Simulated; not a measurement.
## LiGeN (P6_3mc): the gap under strain at three levels

Wanted: gap changes of LiGeN (P6_3mc) under several strains (per length; ions relaxed at each).

Main program and level: unnamed code; a semilocal functional, HSE06 and G0W0, plane waves, PAW.

Report form: the programs' logs are mostly left out.

### 1. The structure

Symmetry: P6_3mc, No. 186, hexagonal system. Conventional cell: a = 3.012 Å, b = 3.012 Å, c = 9.419 Å, α = 90.00°, β = 90.00°, γ = 120.00°. Nearest to Li lie 3 N at 2.18 Å. Nearest to Ge lie 3 N at 2.00 Å. N has 3 Ge at 2.00 Å and 3 Li at 2.18 Å nearest. Farther neighbours and most contacts between anions are not listed.

As a file:

```
Li Ge N
1.0
     3.01241    0.00000    0.00000
    -1.50620    2.60882    0.00000
     0.00000    0.00000    9.41946
Li Ge N
2 2 2
Cartesian
  1.5062 0.8696 7.0024
  0.0000 1.7392 2.2926
  0.0000 0.0000 4.6911
  0.0000 0.0000 9.4008
  0.0000 1.7392 5.6820
  1.5062 0.8696 0.9723
```

The start is the Materials Project's (PBE, PBE+U or r2SCAN) relaxed structure.

### 2. Unstrained: relaxing the ions

Gaps follow bond lengths, so the structure is brought to rest first.

This step: DFT, PBE, plane waves, PAW; PAW set soft_1.

input.yaml

```yaml
crystal:
  lattice:
    - [3.0124085355, 0.0, 0.0]
    - [-1.5062042677, 2.6088223183, 0.0]
    - [0.0, 0.0, 9.419459]
  atoms:
    - { symbol: Li, position: [0.66666667, 0.33333333, 0.743392] }
    - { symbol: Li, position: [0.33333333, 0.66666667, 0.243392] }
    - { symbol: Ge, position: [0.0, 0.0, 0.498023] }
    - { symbol: Ge, position: [0.0, 0.0, 0.998023] }
    - { symbol: "N", position: [0.33333333, 0.66666667, 0.603223] }
    - { symbol: "N", position: [0.66666667, 0.33333333, 0.103223] }
kpoints:
  mp_grid: { grid: [9, 9, 2] }
hamiltonian:
  xc: pbe
  pseudopotentials: { kind: paw, paw: { folder: soft_1 } }
scf:
  occupations: { method: fermi_dirac, width: 0.02 }
relax:
  f_tol: 0.01
```

Launch:

```
> dft run input.yaml --threads 2 --pin off --max-ram 92160MiB --backend cuda --events-out ev --progress --plain --runs-dir out --devices 1 --max-vram 13GiB
```

It took 6.7 s on 1 × NVIDIA H100 80GB HBM3 (shared by 6 runs) with 2 threads of AMD EPYC 7R13 (Zen 3), shared host; peak memory 0.97 GiB.

The steps of the relaxation:

| step | energy less that of the first step (eV) | largest force component (eV/Å) |
| --- | --- | --- |
| 1 | 0.0000 | 0.0753 |
| 2 | -0.0009 | 0.0653 |
| 3 | -0.0014 | 0.0564 |
| 4 | -0.0016 | 0.0078 |
| 5 | -0.0016 | 0.0078 |

The run keeps the 12 symmetry operations that it works with, so distortions that break them were not tested.

The atoms that moved most (Å):

| atom | dx | dy | dz | length |
| --- | --- | --- | --- | --- |
| Li1 | 0.000 | 0.000 | -0.016 | 0.016 |
| Li2 | 0.000 | 0.000 | -0.016 | 0.016 |
| N6 | 0.000 | 0.000 | 0.012 | 0.012 |
| N5 | 0.000 | 0.000 | 0.012 | 0.012 |

The relaxed structure:

```xyz
6
Lattice="3.0124 0.0000 0.0000 -1.5062 2.6088 0.0000 0.0000 0.0000 9.4195" Properties=species:S:1:pos:R:3 pbc="T T T"
Li    1.5062    0.8696    6.9863
Li    0.0000    1.7392    2.2766
Ge    0.0000    0.0000    4.6955
Ge    0.0000    0.0000    9.4053
N     0.0000    1.7392    5.6937
N     1.5062    0.8696    0.9839
```

### 3. Unstrained: PBE

input.yaml

```yaml
crystal:
  lattice:
    - [3.0124085355, 0.0, 0.0]
    - [-1.5062042677, 2.6088223183, 0.0]
    - [0.0, 0.0, 9.419459]
  atoms:
    - { symbol: Li, position: [0.6666666667, 0.3333333333, 0.7416894063] }
    - { symbol: Li, position: [0.3333333333, 0.6666666667, 0.2416894063] }
    - { symbol: Ge, position: [0.0, 0.0, 0.4984916932] }
    - { symbol: Ge, position: [0.0, 0.0, 0.9984916932] }
    - { symbol: "N", position: [0.3333333333, 0.6666666667, 0.6044569004] }
    - { symbol: "N", position: [0.6666666667, 0.3333333333, 0.1044569004] }
kpoints:
  mp_grid: { grid: [12, 12, 4] }
  band_path:
    path:
      - [0.0, 0.0, 0.0]
      - [0.5, 0.0, 0.0]
      - [0.33333333, 0.33333333, 0.0]
      - [0.0, 0.0, 0.5]
      - [0.5, 0.0, 0.5]
      - [0.33333333, 0.33333333, 0.5]
      - [0.133333332, 0.133333332, 0.0]
      - [0.45, 0.0, 0.0]
    npoints: 1
hamiltonian:
  xc: pbe
  pseudopotentials: { kind: paw, paw: { folder: soft_1 } }
scf:
  occupations: { method: fermi_dirac, width: 0.02 }
  n_extra_bands: 6
output:
  eigenvalues: true
  forces: true
  stress: true
```

Elapsed: 5.7 s, on 1 × NVIDIA H100 80GB HBM3 (shared by 6 runs) with 2 threads; peak memory 0.93 GiB; 6.5 s of CPU time.

This step gave:

| Property | Result |
| --- | --- |
| pressure | 0.3047 GPa |
| gap | 1.457 eV |
| valence top at | k = (0.133, 0.133, 0.000) |
| conduction bottom at | M |
| least direct gap | 2.415 eV |

The gap is indirect, with the least direct gap 0.96 eV higher.

### 4. Unstrained: G0W0

G0W0 replaces the xc potential by the self-energy, built once from these orbitals. Only a window of levels is corrected, while the sums run over the empty bands that the input names. This step takes PAW set soft_1 files.

This step: G0W0 on PBE, plane waves, PAW; PAW set soft_1.

input.yaml, the sections that differ from step 3:

```yaml
kpoints:
  mp_grid: { grid: [6, 6, 2] }
scf:
  occupations: { method: fixed }
gw:
  n_empty_bands: 278
  ecut_chi: 140
  qp_bands: [v2, c2]
  qp_kpoints: band_edges
  screening: { model: contour_deformation }
# crystal, hamiltonian: as in step 3
# output: removed
```

It took 26 s on 1 × NVIDIA H100 80GB HBM3 (shared by 6 runs) with 2 threads; peak memory 1.3 GiB.

This step gave:

```yaml
bands_summed: 300
rpa_eps_infinity_on_this_mesh_eigenvalues: 5.780, 8.548, 8.548
plane_waves_in_the_screening_matrix: 265
q_points_in_the_mesh: 72
g0w0_gap_on_the_mesh: 2.128 eV
k_of_the_valence_top: 0.1667, 0.1667, 0
k_of_the_conduction_bottom: 0, -0.5, 0
starting_gap_on_the_mesh: 1.469 eV
z_at_the_valence_top: 0.7422
z_at_the_conduction_bottom: 0.7746
least_direct_g0w0_gap_on_the_computed_points: 3.260 eV
```

The gap on the mesh goes from 1.47 eV to 2.13 eV, a correction of +0.66 eV. Between the two edge states, bare exchange in place of the xc potential would open the gap by 6.01 eV, and correlation takes back 5.35 eV.

### 5. Unstrained: HSE06

The screened hybrid is the usual rung above semilocal functionals: a quarter of exact exchange, cut off beyond a few ångström.

This step: DFT, HSE06, plane waves, PAW; PAW set soft_1.

Changes to input.yaml since step 4:

```diff
@@ -14,4 +14,15 @@
   mp_grid: { grid: [6, 6, 2] }
+  band_path:
+    path:
+      - [0.0, 0.0, 0.0]
+      - [0.5, 0.0, 0.0]
+      - [0.33333333, 0.33333333, 0.0]
+      - [0.0, 0.0, 0.5]
+      - [0.5, 0.0, 0.5]
+      - [0.33333333, 0.33333333, 0.5]
+      - [0.133333332, 0.133333332, 0.0]
+      - [0.45, 0.0, 0.0]
+    npoints: 1
 hamiltonian:
-  xc: pbe
+  xc: hse06
   pseudopotentials: { kind: paw, paw: { folder: soft_1 } }
@@ -19,7 +30,4 @@
   occupations: { method: fixed }
-gw:
-  n_empty_bands: 278
-  ecut_chi: 140
-  qp_bands: [v2, c2]
-  qp_kpoints: band_edges
-  screening: { model: contour_deformation }
+  n_extra_bands: 6
+output:
+  eigenvalues: true
```

Run time: 33 s. Hardware: 1 × NVIDIA H100 80GB HBM3 (shared by 6 runs) with 2 threads; peak memory 1.3 GiB.

This step gave:

```
gap                     : 2.233 eV
valence top at          : k = (0.167, 0.167, 0.000)
conduction bottom at    : M
least direct gap        : 3.168 eV
exact-exchange fraction : 0.25
```

The gap stands +0.78 eV against PBE.

### 6. Hydrostatic +2.0 %: relaxing the ions

This step: DFT, PBE, plane waves, PAW; PAW set soft_1.

The cell differs from the one that the last finished run ended in (a 3.012 → 3.073 Å, b 3.012 → 3.073 Å, c 9.419 → 9.608 Å).

input.yaml

```yaml
crystal:
  lattice:
    - [3.0726567062, 0.0, 0.0]
    - [-1.5363283531, 2.6609987647, 0.0]
    - [0.0, 0.0, 9.60784818]
  atoms:
    - { symbol: Li, position: [0.6666666667, 0.3333333333, 0.7416894063] }
    - { symbol: Li, position: [0.3333333333, 0.6666666667, 0.2416894063] }
    - { symbol: Ge, position: [0.0, 0.0, 0.4984916932] }
    - { symbol: Ge, position: [0.0, 0.0, 0.9984916932] }
    - { symbol: "N", position: [0.3333333333, 0.6666666667, 0.6044569004] }
    - { symbol: "N", position: [0.6666666667, 0.3333333333, 0.1044569004] }
kpoints:
  mp_grid: { grid: [9, 9, 2] }
hamiltonian:
  xc: pbe
  pseudopotentials: { kind: paw, paw: { folder: soft_1 } }
scf:
  occupations: { method: fermi_dirac, width: 0.02 }
relax:
  f_tol: 0.01
```

It took 15 s on 1 × NVIDIA H100 80GB HBM3 (shared by 6 runs) with 2 threads; peak memory 0.96 GiB.

The steps of the relaxation:

| step | energy less that of the first step (eV) | largest force component (eV/Å) |
| --- | --- | --- |
| 1 | 0.0000 | 0.4640 |
| 2 | -0.0136 | 0.0863 |
| 3 | -0.0140 | 0.0044 |
| 4 | -0.0140 | 0.0044 |

The run keeps the 12 symmetry operations that it works with, so distortions that break them were not tested.

The atoms that moved most (Å):

| atom | dx | dy | dz | length |
| --- | --- | --- | --- | --- |
| Li1 | 0.000 | 0.000 | -0.023 | 0.023 |
| Li2 | 0.000 | 0.000 | -0.023 | 0.023 |
| Ge4 | 0.000 | 0.000 | 0.023 | 0.023 |
| Ge3 | 0.000 | 0.000 | 0.023 | 0.023 |

The relaxed structure:

```xyz
6
Lattice="3.0727 0.0000 0.0000 -1.5363 2.6610 0.0000 0.0000 0.0000 9.6078" Properties=species:S:1:pos:R:3 pbc="T T T"
Li    1.5363    0.8870    7.1027
Li    0.0000    1.7740    2.2987
Ge    0.0000    0.0000    4.8123
Ge    0.0000    0.0000    9.6162
N     0.0000    1.7740    5.8081
N     1.5363    0.8870    1.0042
```

### 7. Hydrostatic +2.0 %: PBE

input.yaml

```yaml
crystal:
  lattice:
    - [3.0726567062, 0.0, 0.0]
    - [-1.5363283531, 2.6609987647, 0.0]
    - [0.0, 0.0, 9.60784818]
  atoms:
    - { symbol: Li, position: [0.6666666667, 0.3333333333, 0.7392553263] }
    - { symbol: Li, position: [0.3333333333, 0.6666666667, 0.2392553263] }
    - { symbol: Ge, position: [0.0, 0.0, 0.5008688971] }
    - { symbol: Ge, position: [0.0, 0.0, 1.0008688971] }
    - { symbol: "N", position: [0.3333333333, 0.6666666667, 0.6045137765] }
    - { symbol: "N", position: [0.6666666667, 0.3333333333, 0.1045137765] }
kpoints:
  mp_grid: { grid: [12, 12, 4] }
  band_path:
    path:
      - [0.0, 0.0, 0.0]
      - [0.5, 0.0, 0.0]
      - [0.33333333, 0.33333333, 0.0]
      - [0.0, 0.0, 0.5]
      - [0.5, 0.0, 0.5]
      - [0.33333333, 0.33333333, 0.5]
      - [0.133333332, 0.133333332, 0.0]
      - [0.45, 0.0, 0.0]
    npoints: 1
hamiltonian:
  xc: pbe
  pseudopotentials: { kind: paw, paw: { folder: soft_1 } }
scf:
  occupations: { method: fermi_dirac, width: 0.02 }
  n_extra_bands: 6
output:
  eigenvalues: true
  forces: true
  stress: true
```

Elapsed: 5.9 s, on 1 × NVIDIA H100 80GB HBM3 (shared by 6 runs) with 2 threads; peak memory 0.95 GiB; 5.6 s of CPU time.

Numbers from this step:

```
pressure             : -3.821 GPa
gap                  : 1.390 eV
valence top at       : k = (0.133, 0.133, 0.000)
conduction bottom at : M
least direct gap     : 2.307 eV
```

The gap is indirect, with the least direct gap 0.92 eV higher.

### 8. Hydrostatic +2.0 %: G0W0

This step: G0W0 on PBE, plane waves, PAW; PAW set soft_1.

input.yaml, the sections that differ from step 7:

```yaml
kpoints:
  mp_grid: { grid: [6, 6, 2] }
scf:
  occupations: { method: fixed }
gw:
  n_empty_bands: 278
  ecut_chi: 140
  qp_bands: [v2, c2]
  qp_kpoints: band_edges
  screening: { model: contour_deformation }
# crystal, hamiltonian: as in step 7
# output: removed
```

It took 18 s on 1 × NVIDIA H100 80GB HBM3 (shared by 6 runs) with 2 threads; peak memory 1.4 GiB; 21 s of CPU time.

This step gave:

* bands summed: 300
* RPA ε∞ on this mesh (eigenvalues): 5.906, 8.378, 8.378
* plane waves in the screening matrix: 265
* G0W0 gap on the mesh: 2.078 eV
* k of the valence top: 0.1667, 0.1667, 0
* k of the conduction bottom: 0, -0.5, 0
* starting gap on the mesh: 1.420 eV
* least direct G0W0 gap on the computed points: 3.095 eV

The gap on the mesh goes from 1.42 eV to 2.08 eV, a correction of +0.66 eV. Between the two edge states, bare exchange in place of the xc potential would open the gap by 6.01 eV, and correlation takes back 5.35 eV. The start differs from the 1.39 eV found before because this mesh misses an edge.

### 9. Hydrostatic +2.0 %: HSE06

This step: DFT, HSE06, plane waves, PAW; PAW set soft_1.

Changes to input.yaml since step 8:

```diff
@@ -14,4 +14,15 @@
   mp_grid: { grid: [6, 6, 2] }
+  band_path:
+    path:
+      - [0.0, 0.0, 0.0]
+      - [0.5, 0.0, 0.0]
+      - [0.33333333, 0.33333333, 0.0]
+      - [0.0, 0.0, 0.5]
+      - [0.5, 0.0, 0.5]
+      - [0.33333333, 0.33333333, 0.5]
+      - [0.133333332, 0.133333332, 0.0]
+      - [0.45, 0.0, 0.0]
+    npoints: 1
 hamiltonian:
-  xc: pbe
+  xc: hse06
   pseudopotentials: { kind: paw, paw: { folder: soft_1 } }
@@ -19,7 +30,4 @@
   occupations: { method: fixed }
-gw:
-  n_empty_bands: 278
-  ecut_chi: 140
-  qp_bands: [v2, c2]
-  qp_kpoints: band_edges
-  screening: { model: contour_deformation }
+  n_extra_bands: 6
+output:
+  eigenvalues: true
```

The job ended after 31 s (1 × NVIDIA H100 80GB HBM3 (shared by 6 runs) with 2 threads; peak memory 1.3 GiB; 25 s of CPU time).

This step gave:

- gap: 2.165 eV
- valence top at: k = (0.133, 0.133, 0.000)
- conduction bottom at: M
- least direct gap: 3.096 eV

The gap stands +0.78 eV against PBE.

### 10. Hydrostatic -1.0 %: relaxing the ions

This step: DFT, PBE, plane waves, PAW; PAW set soft_1.

The cell differs from the one that the last finished run ended in (a 3.073 → 2.982 Å, b 3.073 → 2.982 Å, c 9.608 → 9.325 Å).

input.yaml

```yaml
crystal:
  lattice:
    - [2.9822844501, 0.0, 0.0]
    - [-1.491142225, 2.5827340951, 0.0]
    - [0.0, 0.0, 9.32526441]
  atoms:
    - { symbol: Li, position: [0.6666666667, 0.3333333333, 0.7416894063] }
    - { symbol: Li, position: [0.3333333333, 0.6666666667, 0.2416894063] }
    - { symbol: Ge, position: [0.0, 0.0, 0.4984916932] }
    - { symbol: Ge, position: [0.0, 0.0, 0.9984916932] }
    - { symbol: "N", position: [0.3333333333, 0.6666666667, 0.6044569004] }
    - { symbol: "N", position: [0.6666666667, 0.3333333333, 0.1044569004] }
kpoints:
  mp_grid: { grid: [9, 9, 2] }
hamiltonian:
  xc: pbe
  pseudopotentials: { kind: paw, paw: { folder: soft_1 } }
scf:
  occupations: { method: fermi_dirac, width: 0.02 }
relax:
  f_tol: 0.01
```

It took 5.4 s on 1 × NVIDIA H100 80GB HBM3 (shared by 6 runs) with 2 threads; peak memory 0.96 GiB; 4.4 s of CPU time.

The steps of the relaxation:

| step | energy less that of the first step (eV) | largest force component (eV/Å) |
| --- | --- | --- |
| 1 | 0.0000 | 0.2775 |
| 2 | -0.0042 | 0.0071 |
| 3 | -0.0042 | 0.0071 |

The run keeps the 12 symmetry operations that it works with, so distortions that break them were not tested.

The atoms that moved most (Å):

| atom | dx | dy | dz | length |
| --- | --- | --- | --- | --- |
| Ge4 | 0.000 | 0.000 | -0.012 | 0.012 |
| Ge3 | 0.000 | 0.000 | -0.012 | 0.012 |
| Li2 | 0.000 | 0.000 | 0.011 | 0.011 |
| Li1 | 0.000 | 0.000 | 0.011 | 0.011 |

The relaxed structure:

```xyz
6
Lattice="2.9823 0.0000 0.0000 -1.4911 2.5827 0.0000 0.0000 0.0000 9.3253" Properties=species:S:1:pos:R:3 pbc="T T T"
Li    1.4911    0.8609    6.9279
Li    0.0000    1.7218    2.2652
Ge    0.0000    0.0000    4.6368
Ge    0.0000    0.0000    9.2994
N     0.0000    1.7218    5.6371
N     1.4911    0.8609    0.9745
```

### 11. Hydrostatic -1.0 %: PBE

input.yaml

```yaml
crystal:
  lattice:
    - [2.9822844501, 0.0, 0.0]
    - [-1.491142225, 2.5827340951, 0.0]
    - [0.0, 0.0, 9.32526441]
  atoms:
    - { symbol: Li, position: [0.6666666667, 0.3333333333, 0.7429119731] }
    - { symbol: Li, position: [0.3333333333, 0.6666666667, 0.2429119731] }
    - { symbol: Ge, position: [0.0, 0.0, 0.4972297747] }
    - { symbol: Ge, position: [0.0, 0.0, 0.9972297747] }
    - { symbol: "N", position: [0.3333333333, 0.6666666667, 0.6044962521] }
    - { symbol: "N", position: [0.6666666667, 0.3333333333, 0.1044962521] }
kpoints:
  mp_grid: { grid: [12, 12, 4] }
  band_path:
    path:
      - [0.0, 0.0, 0.0]
      - [0.5, 0.0, 0.0]
      - [0.33333333, 0.33333333, 0.0]
      - [0.0, 0.0, 0.5]
      - [0.5, 0.0, 0.5]
      - [0.33333333, 0.33333333, 0.5]
      - [0.133333332, 0.133333332, 0.0]
      - [0.45, 0.0, 0.0]
    npoints: 1
hamiltonian:
  xc: pbe
  pseudopotentials: { kind: paw, paw: { folder: soft_1 } }
scf:
  occupations: { method: fermi_dirac, width: 0.02 }
  n_extra_bands: 6
output:
  eigenvalues: true
  forces: true
  stress: true
  write_density: true
  write_potential: true
  elf: true
  volumetric_format: npy
```

It took 11 s on 1 × NVIDIA H100 80GB HBM3 (shared by 6 runs) with 2 threads; peak memory 0.94 GiB.

This step gave:

* pressure: 2.822 GPa
* gap: 1.489 eV
* valence top at: k = (0.000, 0.250, 0.000)
* conduction bottom at: M
* least direct gap: 2.455 eV

The gap is indirect, with the least direct gap 0.97 eV higher.

### 12. Hydrostatic -1.0 %: G0W0

This step: G0W0 on PBE, plane waves, PAW; PAW set soft_1.

input.yaml, the sections that differ from step 11:

```yaml
kpoints:
  mp_grid: { grid: [6, 6, 2] }
scf:
  occupations: { method: fixed }
gw:
  n_empty_bands: 278
  ecut_chi: 140
  qp_bands: [v2, c2]
  qp_kpoints: band_edges
  screening: { model: contour_deformation }
# crystal, hamiltonian: as in step 11
# output: removed
```

It took 20 s on 1 × NVIDIA H100 80GB HBM3 (shared by 6 runs) with 2 threads; peak memory 1.3 GiB; 23 s of CPU time.

Numbers from this step:

```yaml
bands_summed: 300
rpa_eps_infinity_on_this_mesh_eigenvalues: 5.754, 8.673, 8.673
plane_waves_in_the_screening_matrix: 263
g0w0_gap_on_the_mesh: 2.147 eV
k_of_the_valence_top: 0.1667, 0.1667, 0
k_of_the_conduction_bottom: 0, -0.5, 0
starting_gap_on_the_mesh: 1.491 eV
least_direct_g0w0_gap_on_the_computed_points: 3.298 eV
```

The gap on the mesh goes from 1.49 eV to 2.15 eV, a correction of +0.66 eV. Between the two edge states, bare exchange in place of the xc potential would open the gap by 6.00 eV, and correlation takes back 5.35 eV.

### 13. Hydrostatic -1.0 %: HSE06

This step: DFT, HSE06, plane waves, PAW; PAW set soft_1.

Changes to input.yaml since step 12:

```diff
@@ -14,4 +14,15 @@
   mp_grid: { grid: [6, 6, 2] }
+  band_path:
+    path:
+      - [0.0, 0.0, 0.0]
+      - [0.5, 0.0, 0.0]
+      - [0.33333333, 0.33333333, 0.0]
+      - [0.0, 0.0, 0.5]
+      - [0.5, 0.0, 0.5]
+      - [0.33333333, 0.33333333, 0.5]
+      - [0.133333332, 0.133333332, 0.0]
+      - [0.45, 0.0, 0.0]
+    npoints: 1
 hamiltonian:
-  xc: pbe
+  xc: hse06
   pseudopotentials: { kind: paw, paw: { folder: soft_1 } }
@@ -19,7 +30,8 @@
   occupations: { method: fixed }
-gw:
-  n_empty_bands: 278
-  ecut_chi: 140
-  qp_bands: [v2, c2]
-  qp_kpoints: band_edges
-  screening: { model: contour_deformation }
+  n_extra_bands: 6
+output:
+  eigenvalues: true
+  write_density: true
+  write_potential: true
+  elf: true
+  volumetric_format: npy
```

The job ended after 27 s (1 × NVIDIA H100 80GB HBM3 (shared by 6 runs) with 2 threads; peak memory 1.3 GiB).

Numbers from this step:

```yaml
gap: 2.207 eV
valence_top_at: K
conduction_bottom_at: M
least_direct_gap: 3.206 eV
```

The gap stands +0.72 eV against PBE, and the valence top moves to (0.333, 0.333, 0.000).

(Part 1 of 2 ends here.)

[Paths, hosts, dates, memory and timing lines, banners, echoed tables and standing remarks are left out of the program output.]

[Logs are printed without paths, hosts, clocks, repeated set-up lines and the standing remarks that a program may print on its own settings, such as how far it seeks lower states.]

[Runs of the session that timed out or met a known fault of the program may be left out.]

[Cells called generated may have been cut or substituted from an entry of the Crystallography Open Database or the Materials Project.]

[Hosts, paths, dates, database ids (printed as entryN), source tags and the programs' standing remarks are cut or masked in the printed files.]
